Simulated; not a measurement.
# Fermi-contact shifts in LiFeP2O7

Aim: the shifts that the unpaired electrons of Fe give to the NMR lines of 7Li, 31P and 17O in LiFeP2O7 at 330 K.

Calculated with an electronic-structure code; DFT, PBEsol+U, plane-wave PAW, default files (PAW set soft_2), collinear spin, scalar-relativistic.

### 1. The structure

The structure is monoclinic, space group C2 (No. 5). Conventional cell: a = 6.607 Å, b = 8.222 Å, c = 4.566 Å, α = 90.00°, β = 103.77°, γ = 90.00°. Fe has 6 O at 1.98 to 2.09 Å nearest. Nearest to P lie 4 O at 1.52 to 1.61 Å. O has 1 P at 1.54 Å and 1 Fe at 2.09 Å and 1 Li at 2.10 Å nearest. Nearest to O lie 1 P at 1.52 Å and 1 Fe at 1.98 Å. O has 1 P at 1.54 Å and 1 Fe at 2.03 Å and 1 Li at 2.13 Å nearest. O has 2 P at 1.61 Å nearest. Farther neighbours and most contacts between anions are not listed.

The cell is a computed entry of the Materials Project; it need not be the form that is stable at ambient conditions. The run's cell holds 22 atoms, a multiple of the primitive cell, so that one ion can be reversed against another. The atoms were relaxed beforehand at this level of theory at fixed cell, with all moments parallel.

### 2. Saturated spin state

With all Fe moments parallel, the spin density at each nucleus is that of the fully magnetised paramagnet. A Hubbard U holds the open shell closer to the ion than the plain functional does, which changes how much spin reaches the ligands.

Input file input.yaml:

```yaml
crystal:
  lattice:
    - [-2.172912, 0.0, 8.869822]
    - [3.303653, -4.111219, 0.0]
    - [3.303653, 4.111219, 0.0]
  atoms:
    - { symbol: Fe, position: [0.0, 0.8741600465, 0.1258399535], spin: 5.0 }
    - { symbol: Fe, position: [0.5, 0.8741600465, 0.1258399535], spin: 5.0 }
    - { symbol: P, position: [0.2049949368, 0.7470556914, 0.6678455368] }
    - { symbol: P, position: [0.7049949368, 0.7470556914, 0.6678455368] }
    - { symbol: P, position: [0.2950050632, 0.3321544632, 0.2529443086] }
    - { symbol: P, position: [0.7950050632, 0.3321544632, 0.2529443086] }
    - { symbol: O, position: [0.0988242048, 0.6532083611, 0.8435702257] }
    - { symbol: O, position: [0.5988242048, 0.6532083611, 0.8435702257] }
    - { symbol: O, position: [0.128063469, 0.8726154886, 0.4629248196] }
    - { symbol: O, position: [0.628063469, 0.8726154886, 0.4629248196] }
    - { symbol: O, position: [0.3551790385, 0.9260113549, 0.8176058072] }
    - { symbol: O, position: [0.8551790385, 0.9260113549, 0.8176058072] }
    - { symbol: O, position: [0.25, 0.4741327058, 0.5258672942] }
    - { symbol: O, position: [0.75, 0.4741327058, 0.5258672942] }
    - { symbol: O, position: [0.4011757952, 0.1564297743, 0.3467916389] }
    - { symbol: O, position: [0.9011757952, 0.1564297743, 0.3467916389] }
    - { symbol: O, position: [0.1448209615, 0.1823941928, 0.0739886451] }
    - { symbol: O, position: [0.6448209615, 0.1823941928, 0.0739886451] }
    - { symbol: O, position: [0.371936531, 0.5370751804, 0.1273845114] }
    - { symbol: O, position: [0.871936531, 0.5370751804, 0.1273845114] }
    - { symbol: Li, position: [0.0, 0.2499137411, 0.7500862589] }
    - { symbol: Li, position: [0.5, 0.2499137411, 0.7500862589] }
magnetization:
  spin_polarized: true
kpoints:
  mp_grid: { grid: [3, 5, 5] }
scf:
  lower_state_search: "off"
  occupations: { method: fermi_dirac, width: 0.02 }
hamiltonian:
  xc: pbesol
  hubbard: [{ species: Fe, l: d, u_eff: 4 }]
output:
  efg:
    contact_densities: true
    quadrupole_moments_barn: { O: -0.02558, Li: -0.0401 }
  forces: false
  write_density: true
  write_potential: true
  elf: true
  volumetric_format: npy
```

Started as:

```bash
$ dft run input.yaml --threads 4 --pin off --max-ram 16384MiB --backend cpu --events-out ev --progress --plain --runs-dir out
```

Numbers of over 12 decimals in the logs are rounded to 6 here.

Log:

```text
[a pick of lines, long numbers rounded; other set-up, energy and force rows are left out]
Functional definition: PBEsol
Crystal: 22 atoms, lattice volume = 240.941 Å³
Basis set: ecut = 420 eV, 4713 PW (Γ)
Symmetry: 4 space group operations
Magnetic group: BNS 5.13 (UNI 20), of the structure as read, at distance tolerance 6.2e-5 Å
k-points: 24 of 75 (time reversal used)
Functional: x = pbesol(κ = 0.804, μ = 0.123457), c = pbesol(β = 0.046)
SCF iter   1: F=—  HF=-20137.625440 eV  |F-HF|=—  |Δ(HF+E_count)|=         —  Δρ=2.67e-1 (↑5.43e-2 ↓2.67e-1)  dr2=2.66e2  dr2_m=3.27e1  M=4.888 μB ∫|m|=5.035 μB  β_m=0.30  ethr=3.10e-3  ⟨swp⟩=7.2  Hψ=21599  notcnv=0  defer=46
preconditioner: auto → Kerker (q_TF=auto, 2.498 Å⁻¹)  [metal: Δε(μ)=0.004 eV  Ē_g=15.915 eV  σ=0.020 eV  W_gap=0.04  n_scr=60 (ndim 8)  ℏωp=26.4 eV  f_vac=0.001  D(μ)=25.52/eV (n_scr^D=346)]
SCF iter   2: F=—  HF=-20129.422960 eV  |F-HF|=—  |Δ(HF+E_count)|=    8.20e0  Δρ=8.89e-2 (↑5.50e-2 ↓8.89e-2)  dr2=3.17e1  dr2_m=2.10e0  M=10.000 μB ∫|m|=10.002 μB  β_m=1.00  ethr=3.10e-3  ⟨swp⟩=4.5  Hψ=10863  notcnv=0  defer=895
preconditioner: auto → Resta (q_TF=auto, 2.498 Å⁻¹)  ε∞=3.7  [insulator: Δε(μ)=2.606 eV  Ē_g=16.092 eV  σ=0.020 eV  W_gap=1.00  n_scr=60 (ndim 8)  ℏωp=26.4 eV  f_vac=0.000  D(μ)=0.00/eV (n_scr^D=0)  ε∞_Penn≈3.7]
SCF iter   3: F=—  HF=-20122.904599 eV  |F-HF|=—  |Δ(HF+E_count)|=    6.52e0  Δρ=3.90e-2 (↑3.57e-2 ↓3.90e-2)  dr2=9.88e0  dr2_m=2.65e-2  M=10.000 μB ∫|m|=10.013 μB  β_m=1.00  ethr=3.10e-3  ⟨swp⟩=3.5  Hψ=9667  notcnv=0  defer=916
SCF iter   4: F=—  HF=-20122.052274 eV  |F-HF|=—  |Δ(HF+E_count)|=   8.52e-1  Δρ=1.92e-2 (↑1.31e-2 ↓1.92e-2)  dr2=1.05e0  dr2_m=1.23e-1  M=10.000 μB ∫|m|=10.011 μB  β_m=0.30  ethr=3.10e-3  ⟨swp⟩=3.4  Hψ=9380  notcnv=0  defer=918
SCF iter   5: F=—  HF=-20122.590364 eV  |F-HF|=—  |Δ(HF+E_count)|=   5.38e-1  Δρ=1.32e-2 (↑9.43e-3 ↓1.32e-2)  dr2=1.11e0  dr2_m=1.32e-2  M=10.000 μB ∫|m|=10.022 μB  β_m=1.00  ethr=7.40e-4  ⟨swp⟩=3.5  Hψ=8850  notcnv=0  defer=923
SCF iter   6: F=—  HF=-20122.612398 eV  |F-HF|=—  |Δ(HF+E_count)|=   2.20e-2  Δρ=6.82e-3 (↑6.82e-3 ↓6.50e-3)  dr2=4.55e-1  dr2_m=1.03e-3  M=10.000 μB ∫|m|=10.022 μB  β_m=0.30  ethr=7.40e-4  ⟨swp⟩=2.4  Hψ=5797  notcnv=0  defer=923
SCF iter   7: F=—  HF=-20122.650594 eV  |F-HF|=—  |Δ(HF+E_count)|=   3.82e-2  Δρ=3.14e-3 (↑3.14e-3 ↓1.35e-3)  dr2=4.54e-2  dr2_m=5.26e-3  M=10.000 μB ∫|m|=10.020 μB  β_m=0.30  ethr=3.20e-4  ⟨swp⟩=2.6  Hψ=5885  notcnv=0  defer=923
SCF iter   8: F=—  HF=-20122.703124 eV  |F-HF|=—  |Δ(HF+E_count)|=   5.25e-2  Δρ=2.27e-3 (↑2.27e-3 ↓1.08e-3)  dr2=1.39e-2  dr2_m=4.37e-3  M=10.000 μB ∫|m|=10.022 μB  β_m=0.30  ethr=3.19e-5  ⟨swp⟩=2.6  Hψ=6741  notcnv=0  defer=923
SCF iter   9: F=—  HF=-20122.733306 eV  |F-HF|=—  |Δ(HF+E_count)|=   3.02e-2  Δρ=2.48e-3 (↑1.07e-3 ↓2.48e-3)  dr2=8.08e-3  dr2_m=6.34e-3  M=10.000 μB ∫|m|=10.022 μB  β_m=0.30  ethr=9.79e-6  ⟨swp⟩=2.5  Hψ=7072  notcnv=0  defer=923
SCF iter  10: F=—  HF=-20122.747343 eV  |F-HF|=—  |Δ(HF+E_count)|=   1.40e-2  Δρ=1.38e-3 (↑8.12e-4 ↓1.38e-3)  dr2=1.56e-3  dr2_m=2.51e-3  M=10.000 μB ∫|m|=10.024 μB  β_m=1.00  ethr=5.69e-6  ⟨swp⟩=2.2  Hψ=4368  notcnv=0  defer=923
SCF iter  11: F=—  HF=-20122.756722 eV  |F-HF|=—  |Δ(HF+E_count)|=   9.38e-3  Δρ=2.53e-4 (↑2.53e-4 ↓2.11e-4)  dr2=1.43e-4  dr2_m=9.38e-5  M=10.000 μB ∫|m|=10.027 μB  β_m=1.00  ethr=1.10e-6  ⟨swp⟩=2.4  Hψ=7576  notcnv=0  defer=923
SCF iter  12: F=—  HF=-20122.759636 eV  |F-HF|=—  |Δ(HF+E_count)|=   2.91e-3  Δρ=2.60e-4 (↑5.91e-5 ↓2.60e-4)  dr2=1.62e-4  dr2_m=3.99e-5  M=10.000 μB ∫|m|=10.028 μB  β_m=1.00  ethr=1.00e-7  ⟨swp⟩=2.0  Hψ=7782  notcnv=0  defer=923
SCF iter  13: F=—  HF=-20122.761277 eV  |F-HF|=—  |Δ(HF+E_count)|=   1.64e-3  Δρ=7.22e-5 (↑4.20e-5 ↓7.22e-5)  dr2=1.17e-5  dr2_m=2.60e-6  M=10.000 μB ∫|m|=10.028 μB  β_m=0.30  ethr=1.00e-7  ⟨swp⟩=2.4  Hψ=6616  notcnv=0  defer=923
SCF iter  14: F=—  HF=-20122.762589 eV  |F-HF|=—  |Δ(HF+E_count)|=   1.31e-3  Δρ=8.94e-5 (↑3.02e-5 ↓8.94e-5)  dr2=1.26e-5  dr2_m=4.25e-6  M=10.000 μB ∫|m|=10.028 μB  β_m=0.65  ethr=8.24e-9  ⟨swp⟩=2.0  Hψ=7753  notcnv=0  defer=923
SCF iter  15: F=—  HF=-20122.763789 eV  |F-HF|=—  |Δ(HF+E_count)|=   1.20e-3  Δρ=6.48e-5 (↑2.30e-5 ↓6.48e-5)  dr2=3.39e-6  dr2_m=2.83e-6  M=10.000 μB ∫|m|=10.028 μB  β_m=0.82  ethr=8.24e-9  ⟨swp⟩=3.0  Hψ=9359  notcnv=0  defer=923
SCF iter  16: F=—  HF=-20122.763797 eV  |F-HF|=—  |Δ(HF+E_count)|=   8.08e-6  Δρ=2.24e-5 (↑1.60e-5 ↓2.24e-5)  dr2=2.24e-6  dr2_m=1.59e-7  M=10.000 μB ∫|m|=10.028 μB  β_m=0.82  ethr=2.39e-9  ⟨swp⟩=2.4  Hψ=7310  notcnv=0  defer=923
SCF iter  17: F=—  HF=-20122.763798 eV  |F-HF|=—  |Δ(HF+E_count)|=   6.21e-7  Δρ=2.98e-5 (↑1.11e-5 ↓2.98e-5)  dr2=3.23e-6  dr2_m=2.48e-7  M=10.000 μB ∫|m|=10.028 μB  β_m=0.65  ethr=1.58e-9  ⟨swp⟩=2.2  Hψ=7227  notcnv=0  defer=923
iter 18 met the thresholds in force, and the SCF goes on: an eigenvalue changes by 0.08 meV, over its tolerance of 0.05 meV (output.eigenvalues, Limitations)
SCF iter  18: F=-20122.763797 eV  HF=-20122.763797 eV  |F-HF|=1.85e-9  |Δ(HF+E_count)|=   5.76e-7  Δρ=2.42e-6 (↑2.42e-6 ↓2.17e-6)  dr2=1.49e-8  dr2_m=7.12e-9  M=10.000 μB ∫|m|=10.028 μB  β_m=0.73  ethr=7.04e-11  ⟨swp⟩=14.5  Hψ=29532  notcnv=0
[...]
atom   4  P  V_zz =    +5.227568   η = 0.0838   by run symmetry: allowed
            electrostatic potential = -1489.041736 V   contact ρ = 15949.601040 e/Å³   contact ρ_s (e/Å³): all electrons +0.440908, valence +0.433303
  atom   5  P  V_zz =    +5.227568   η = 0.0838   by run symmetry: allowed
            electrostatic potential = -1489.041736 V   contact ρ = 15949.601040 e/Å³   contact ρ_s (e/Å³): all electrons +0.440908, valence +0.433303
  atom   6  P  V_zz =    +5.227568   η = 0.0838   by run symmetry: allowed
            electrostatic potential = -1489.041736 V   contact ρ = 15949.601040 e/Å³   contact ρ_s (e/Å³): all electrons +0.440908, valence +0.433303
  atom   7  O  V_zz =    +9.612316   η = 0.4442   by run symmetry: allowed   C_q = -5.9454 MHz
            electrostatic potential = -620.582233 V   contact ρ = 2142.666192 e/Å³   contact ρ_s (e/Å³): all electrons +0.639182, valence +0.767844
  atom   8  O  V_zz =    +9.612316   η = 0.4442   by run symmetry: allowed   C_q = -5.9454 MHz
            electrostatic potential = -620.582233 V   contact ρ = 2142.666192 e/Å³   contact ρ_s (e/Å³): all electrons +0.639182, valence +0.767844
  atom   9  O  V_zz =   +10.395769   η = 0.2564   by run symmetry: allowed   C_q = -6.4300 MHz
            electrostatic potential = -620.519580 V   contact ρ = 2142.124542 e/Å³   contact ρ_s (e/Å³): all electrons +0.923789, valence +1.062463
  atom  10  O  V_zz =   +10.395769   η = 0.2564   by run symmetry: allowed   C_q = -6.4300 MHz
            electrostatic potential = -620.519580 V   contact ρ = 2142.124542 e/Å³   contact ρ_s (e/Å³): all electrons +0.923789, valence +1.062463
  atom  11  O  V_zz =    +9.605145   η = 0.4408   by run symmetry: allowed   C_q = -5.9410 MHz
            electrostatic potential = -620.504467 V   contact ρ = 2142.489387 e/Å³   contact ρ_s (e/Å³): all electrons +0.676933, valence +0.816033
  atom  12  O  V_zz =    +9.605145   η = 0.4408   by run symmetry: allowed   C_q = -5.9410 MHz
            electrostatic potential = -620.504467 V   contact ρ = 2142.489387 e/Å³   contact ρ_s (e/Å³): all electrons +0.676933, valence +0.816033
  atom  13  O  V_zz =   +13.876109   η = 0.3291   by run symmetry: allowed   C_q = -8.5827 MHz
            electrostatic potential = -619.383952 V   contact ρ = 2141.032882 e/Å³   contact ρ_s (e/Å³): all electrons +0.155672, valence +0.179508
  atom  14  O  V_zz =   +13.876109   η = 0.3291   by run symmetry: allowed   C_q = -8.5827 MHz
            electrostatic potential = -619.383952 V   contact ρ = 2141.032882 e/Å³   contact ρ_s (e/Å³): all electrons +0.155672, valence +0.179508
  atom  15  O  V_zz =    +9.612316   η = 0.4442   by run symmetry: allowed   C_q = -5.9454 MHz
            electrostatic potential = -620.582233 V   contact ρ = 2142.666192 e/Å³   contact ρ_s (e/Å³): all electrons +0.639182, valence +0.767844
  atom  16  O  V_zz =    +9.612316   η = 0.4442   by run symmetry: allowed   C_q = -5.9454 MHz
            electrostatic potential = -620.582233 V   contact ρ = 2142.666192 e/Å³   contact ρ_s (e/Å³): all electrons +0.639182, valence +0.767844
  atom  17  O  V_zz =    +9.605145   η = 0.4408   by run symmetry: allowed   C_q = -5.9410 MHz
            electrostatic potential = -620.504467 V   contact ρ = 2142.489387 e/Å³   contact ρ_s (e/Å³): all electrons +0.676933, valence +0.816033
  atom  18  O  V_zz =    +9.605145   η = 0.4408   by run symmetry: allowed   C_q = -5.9410 MHz
            electrostatic potential = -620.504467 V   contact ρ = 2142.489387 e/Å³   contact ρ_s (e/Å³): all electrons +0.676933, valence +0.816033
  atom  19  O  V_zz =   +10.395769   η = 0.2564   by run symmetry: allowed   C_q = -6.4300 MHz
            electrostatic potential = -620.519580 V   contact ρ = 2142.124542 e/Å³   contact ρ_s (e/Å³): all electrons +0.923789, valence +1.062463
  atom  20  O  V_zz =   +10.395769   η = 0.2564   by run symmetry: allowed   C_q = -6.4300 MHz
            electrostatic potential = -620.519580 V   contact ρ = 2142.124542 e/Å³   contact ρ_s (e/Å³): all electrons +0.923789, valence +1.062463
  atom  21  Li V_zz =    +0.189094   η = 0.5945   by run symmetry: allowed   C_q = -0.1833 MHz
            electrostatic potential = -168.461242 V   contact ρ = 92.826135 e/Å³   contact ρ_s (e/Å³): all electrons +0.005877, valence +0.005762
  atom  22  Li V_zz =    +0.189094   η = 0.5945   by run symmetry: allowed   C_q = -0.1833 MHz
            electrostatic potential = -168.461242 V   contact ρ = 92.826135 e/Å³   contact ρ_s (e/Å³): all electrons +0.005877, valence +0.005762
--- Band table (eV; the first three rows and the last of 48) ---
  k-point 0 ↑: bands = ["-86.0258", "-86.0258", "-52.1161", "-52.1161", "-52.1010", "-52.1010", "-52.0793", "-52.0793", "-37.5260", "-37.5260", "-16.2441", "-16.1095", "-14.7241", "-14.7150", "-13.7249", "-13.5796", "-13.2213", "-12.9104", "-12.8960", "-12.8813", "-12.8562", "-12.8138", "-12.7583", "-12.7494", "-5.1732", "-5.0761", "-3.4822", "-2.9963", "-2.6701", "-2.4142", "-2.1808", "-2.1455", "-1.9861", "-1.9364" [...]
  k-point 1 ↑: bands = ["-86.0258", "-86.0257", "-52.1161", "-52.1161", "-52.1010", "-52.1010", "-52.0793", "-52.0793", "-37.5260", "-37.5260", "-16.1943", "-16.0767", "-14.8393", "-14.8125", "-13.6431", "-13.5354", "-13.2001", "-12.9027", "-12.8995", "-12.8703", "-12.8637", "-12.8167", "-12.7727", "-12.7585", "-5.1519", "-5.1433", "-3.3932", "-3.0316", "-2.9064", "-2.3492", "-2.3350", "-2.1743", "-1.9541", "-1.8468" [...]
  k-point 2 ↑: bands = ["-86.0258", "-86.0258", "-52.1161", "-52.1161", "-52.1010", "-52.1010", "-52.0793", "-52.0793", "-37.5260", "-37.5260", "-16.0984", "-16.0159", "-15.0334", "-14.9524", "-13.5288", "-13.4731", "-13.1587", "-12.9336", "-12.9231", "-12.8529", "-12.8416", "-12.8160", "-12.7816", "-12.7779", "-5.2429", "-5.1127", "-3.4285", "-3.3246", "-2.5717", "-2.4552", "-2.2586", "-2.2292", "-1.9001", "-1.8076" [...]
  k-point 23 ↓: bands = ["-80.9780", "-80.9780", "-47.1778", "-47.1777", "-47.1550", "-47.1550", "-47.1535", "-47.1534", "-37.5249", "-37.5248", "-16.0278", "-15.9754", "-14.8623", "-14.7898", "-13.4070", "-13.3884", "-12.9753", "-12.7821", "-12.7505", "-12.7007", "-12.6522", "-12.6481", "-12.5656", "-12.5331", "-5.1377", "-4.9566", "-2.6333", "-2.4175", "-1.5717", "-1.3119", "-1.1387", "-0.8708", "-0.6957", "-0.5520 [...]
Occupation matrices written to <dir>
[key lines of the parts left out:]
SCF converged after 19 iterations
Magnetization: 10.0000 μB (76.0000 up, 66.0000 down)
Free energy (F): -20122.763797 eV
Fermi energy:    5.980184 eV
```

The job ended after 89 s (4 threads of Arm Neoverse V1, shared host; peak memory 1.4 GiB; 5.8 min of CPU time).

The cell holds 10.00 μB on 2 Fe, so S = 2.50. The contact field is B = (2μ₀/3) μB ρ_s, 7.769 T for 1 e/Å³, and A_iso = γB/(2πS) sums over all ions. The valence part leaves out the polarisation of the shells that the files keep in the core (H has none; for Li and Na most or all inner electrons count as valence):

```csv
site,atom,atoms in cell,links to Fe,field (T),valence part (T),A_iso (MHz)
Li,21,2,3 Fe through links of 96° (2) and 111° (2),0.0457,0.0448,0.302
P,3,4,3 Fe through links of 128° (2) and 156° (1),3.43,3.37,23.6
O(1),7,4,bonded to 1 Fe at 2.09 Å,4.97,5.97,-11.5
O(2),9,4,bonded to 1 Fe at 1.98 Å,7.18,8.25,-16.6
O(3),11,4,bonded to 1 Fe at 2.03 Å,5.26,6.34,-12.1
O(4),13,2,no Fe within 3.2 Å,1.21,1.39,-2.79
```

Spin density in the ac plane at fractional y = 0.873, with atoms of Fe and O within 0.2 Å of it.

Ten even steps from '0' (0.00 × 1e0 e/Å³) to '9' (7.91 × 1e0 e/Å³), each cell a mean:
```
00000000000000000000000000
00000000000000000000000000
00000000000000000000000000
00000000000000000000000000
00000000000000000000000000
00000000000000000000000000
00000000000000000000000000
00000000000000000000000000
00000000000000000000000000
00000000000000000000000000
00000000000000000000000000
31000000000013100000000001
93000000000169300000000016
72000000000157200000000015
10000000000011000000000001
```
Columns run along a (9.1 Å), rows up along c (5.3 Å). Atoms in or near the plane, at fractional coordinates: Fe at (0.00, 0.13), Fe at (0.50, 0.13), O at (0.13, 0.46), O at (0.63, 0.46).

[end of part 1 of 2]

[Logs are printed without paths, hosts, clocks, repeated set-up lines and the standing remarks that a program may print on its own settings, such as how far it seeks lower states.]

[Hosts, paths, dates, database ids (printed as entryN), source tags and the programs' standing remarks are cut or masked in the printed files.]
